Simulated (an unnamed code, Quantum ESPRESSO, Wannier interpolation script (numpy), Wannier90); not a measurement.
# Zr: Hall conductivities by two programs, part 2 of 2

Aim: run one cell of Zr through two programs and see how far the Hall conductivities agree.

unnamed code, and Quantum ESPRESSO with Wannier90; PBE, plane waves, spinors with spin–orbit coupling; Wannier interpolation.

So far. Step 4 (Interpolation on dense meshes): On the meshes from coarse to fine the spin Hall component z:xy at 100 K reads -284, -370 and -370 (hbar/e) S/cm. The last step changes it by under 1 %. Step 5 (SCF on spinors, Quantum ESPRESSO): The run, held to time reversal, converged; its Fermi energy lies at 14.16 eV on this program's zero.

### 9. Berry-phase sums

Level of this step: Wannier interpolation of PBE plane-wave DFT on spinors with spin-orbit coupling, PseudoDojo norm-conserving fully relativistic potentials; rigid bands, intrinsic parts (Wannier interpolation script (numpy)).

The same sums are made on Wannier90's model.

A script takes Wannier90's subspace and gauge as they are, with no iterations of its own, and reads the exact spin matrices. Pairs of states closer than 0.02 eV are damped in the spin and orbital sums (the key broadening serves the optics alone). Meshes are rounded to multiples of the Wannier mesh, and the results are averaged over the point group, which imposes its zeros and equalities. The key l_leaves_out drops the listed p shells from the orbital operator. 

berry.in

```
seed = w
model = wannier90
reduce_mesh = true
fermi_energy = 14.16355
temperature = 100
threads = 2
electrons = 8
meshes = 25 25 15  60 60 36  85 85 51
outer_window = 8.28 47.29
frozen_window = 8.28 17.16
l_leaves_out = 2 5  # p shells of the metals
broadening = 0.05
```

Started as:

```bash
$ python berry.py berry.in
```

The log of the run:

```text
Wannier interpolation of Berry-phase quantities

 bands 74, functions 36, k-points 75 (5 5 3), neighbours 8
 states in the outer window: 68 to 72; frozen: 14 to 20
 subspace: Omega_I = 41.6752 A^2 [...]; least singular value of the projections 3.62e-02; [...]; share on the trial orbitals 0.9650
 total spread 69.6306 A^2
   n      centre (A)                     spread (A^2)
   1    0.0000    1.8660    1.2868     2.5370
   2    0.0000    1.8660    1.2868     2.5370
   3    0.0000    1.8660    1.2868     2.8665
   4    0.0000    1.8660    1.2868     2.8665
   5    0.0000    1.8880    1.2867     2.7562
   6    0.0000    1.8880    1.2867     2.7562
[...]
sums are averaged over 48 operations of the point group (24 with time reversal)
 Fermi level of the model for 8 electrons at 100 K: 14.1505 eV (-13 meV from the typed one)
 model ready after 21 s

 anomalous Hall conductivity at the Fermi level (S/cm)
   mesh            T = 0: yz          zx          xy    |  T: yz          zx          xy       seconds   points summed
   25   25   15          0.0         0.0         0.0  |         0.0         0.0         0.0      28.9      9375
   60   60   36          0.0         0.0         0.0  |         0.0         0.0         0.0      25.9      9975
   85   85   51          0.0         0.0         0.0  |         0.0         0.0         0.0      65.3     22275
 mesh 25 25 15: spin Hall z:xy x:yz y:zx    -283.4     -27.0      -1.2; orbital    2557.3    5774.7    5273.3; Nernst   0.000   0.000   0.000
 mesh 60 60 36: spin Hall z:xy x:yz y:zx    -266.9     -29.5       0.9; orbital    2514.7    5799.2    5292.3; Nernst   0.000   0.000   0.000
 mesh 85 85 51: spin Hall z:xy x:yz y:zx    -270.7     -30.5       1.2; orbital    2518.2    5775.4    5285.3; Nernst   0.000   0.000   0.000
 largest part removed by the averaging on the shifted mesh 25 25 15 (noise of model and mesh): ahc 0, shc 14, ohc 172

 at the Fermi level, T = 100 K: states below 8.000, density of states 1.997 /eV a cell
[...]
plasma energies xx yy zz (eV):    3.868    3.868    4.305
[...]
spin Hall conductivity ((hbar/e) S/cm); rows current, columns field
   x         0.0        0.0        0.0
             0.0        0.0      -30.5
             0.0       -1.2        0.0
   y         0.0        0.0       30.5
             0.0        0.0        0.0
             1.2        0.0        0.0
   z         0.0     -270.7        0.0
           270.7        0.0        0.0
             0.0        0.0        0.0
 orbital (atom-centred) Hall conductivity ((hbar/e) S/cm); rows current, columns field
   x         0.0        0.0        0.0
             0.0        0.0     5775.4
             0.0    -5285.3        0.0
   y         0.0        0.0    -5775.4
             0.0        0.0        0.0
          5285.3        0.0        0.0
   z         0.0     2518.2        0.0
         -2518.2        0.0        0.0
             0.0        0.0        0.0
[...]
done after 141 s
```

The job ended after 2.4 min (2 threads of Intel Xeon at 2.70GHz, shared host; peak memory 0.42 GiB; 4.4 min of CPU time).

The model follows the run's bands within 1.5 eV of the Fermi energy to 26 meV r.m.s. and 98 meV at worst, inside the 50 and 400 meV that were set as limits.

On the meshes from coarse to fine the spin Hall component z:xy at 100 K reads -283, -267 and -271 (hbar/e) S/cm. The last step changes it by about 1 %, so at the Fermi energy the sum has settled for this model.

### 10. Side by side

Potentials: PAW in the unnamed code, norm-conserving in Quantum ESPRESSO. Cutoffs 420 and 761.9 eV, self-consistent meshes 8×8×4 and 8×8×4, smearing 0.05 and 0.05 eV.

| quantity | unnamed code | Quantum ESPRESSO |
| --- | --- | --- |
| spin Hall conductivity ((hbar/e) S/cm) | -370 | -271 |
| miss along the path near the Fermi energy, r.m.s. (eV) | 0.01991 | 0.0265 |

The runs together, line y:zx. Spin Hall conductivity, y:zx against shift of the Fermi energy, zero at the neutral filling; values in (hbar/e) S/cm:

| shift of the Fermi energy (eV) | unnamed code | Quantum ESPRESSO |
| --- | --- | --- |
| -1.50 | 330 | 283 |
| -1.35 | 199 | 201 |
| -1.20 | 450 | 333 |
| -1.05 | 124 | 151 |
| -0.95 | 67.7 | 73 |
| -0.80 | 27.7 | 32.6 |
| -0.65 | 4.5 | 12.4 |
| -0.50 | 17.9 | 11.9 |
| -0.35 | 183 | 222 |
| -0.20 | 6.2 | 22 |
| -0.05 | -15.5 | 2.6 |
| 0.00 | -23.4 | 1.2 |
| 0.05 | -24 | -3.6 |
| 0.20 | -2.3 | 35.8 |
| 0.35 | -113 | -104 |
| 0.50 | -177 | -217 |
| 0.65 | -382 | -394 |
| 0.80 | -667 | -630 |
| 0.95 | -562 | -512 |
| 1.05 | -462 | -493 |
| 1.20 | -280 | -357 |
| 1.35 | -340 | -308 |
| 1.50 | -336 | -336 |

### 11. A check by hand

The volume an atom is 23.28 Å³, and its cube root, d = 2.86 Å, serves as a length scale. One conductance quantum over that length gives (e²/h)/d = 3.874×10⁻⁵ S / 2.86×10⁻⁸ cm = 1355 S/cm. The computed -271 (ħ/e) × S/cm is -0.20 of that. For a sample with a resistivity of 50 μΩ cm (σ = 2×10⁴ S/cm, a value assumed for the example) the spin Hall angle, θ = (2e/ħ) σ_s/σ, would be 2 × -271/20000 = -2.7 %; authors who leave out the factor 2 quote half of that.

### 12. Summary of results

```yaml
spin_hall_conductivity_dft: -370 (hbar/e) S/cm
spin_hall_conductivity_quantum_espresso: -271 (hbar/e) S/cm
```

**Reading.** The spin Hall conductivities, -370 and -271, differ by 27 % of the larger, more than the last mesh step of either sum. The cause can lie in the models or in the self-consistent states themselves; these runs don't tell which. Along the transition series the intrinsic spin Hall conductivity tends to be negative up to about seven s and d electrons an atom and positive beyond, following the sign of L·S. This crystal has 4, and its sign follows the trend. Over the scan the two curves (y:zx) lie furthest apart at a shift of -1.15 eV (432 against 575), which is 20 % of the larger curve's peak. Both models are summed by one script on like meshes, so this tests the states and the Wannier functions, not the sum. The spin operators differ too: projected for the unnamed code, exact for Quantum ESPRESSO. postw90, at 0 K, on coarse meshes and at the typed Fermi energy, gives a spin Hall component z:xy of -136 on 15×15×9; sums at 0 K on such meshes scatter, so these are rough checks. The orbital Hall values in the logs, 2606 and 2518, rest on different operators (the key l_leaves_out is set in one alone) and can't be compared. Only the intrinsic part is computed; wherever there are carriers, scattering adds side-jump and skew parts of either sign.

[Logs and program files are shortened in this print: banners, set-up blocks, solver, clock and traceback lines can be left out without a mark of their own.]

[Logs are printed without paths, hosts, clocks, repeated set-up lines and the standing remarks that a program may print on its own settings, such as how far it seeks lower states.]

[Hosts, paths, dates, database ids (printed as entryN), source tags and the programs' standing remarks are cut or masked in the printed files.]

[Where a cell is said to come from a database of computed structures, the database is the Materials Project.]

[Lattice constants of own cells that a recipe calls measured were typed without a cited source.]

[This study's Quantum ESPRESSO runs used version 7.5.]
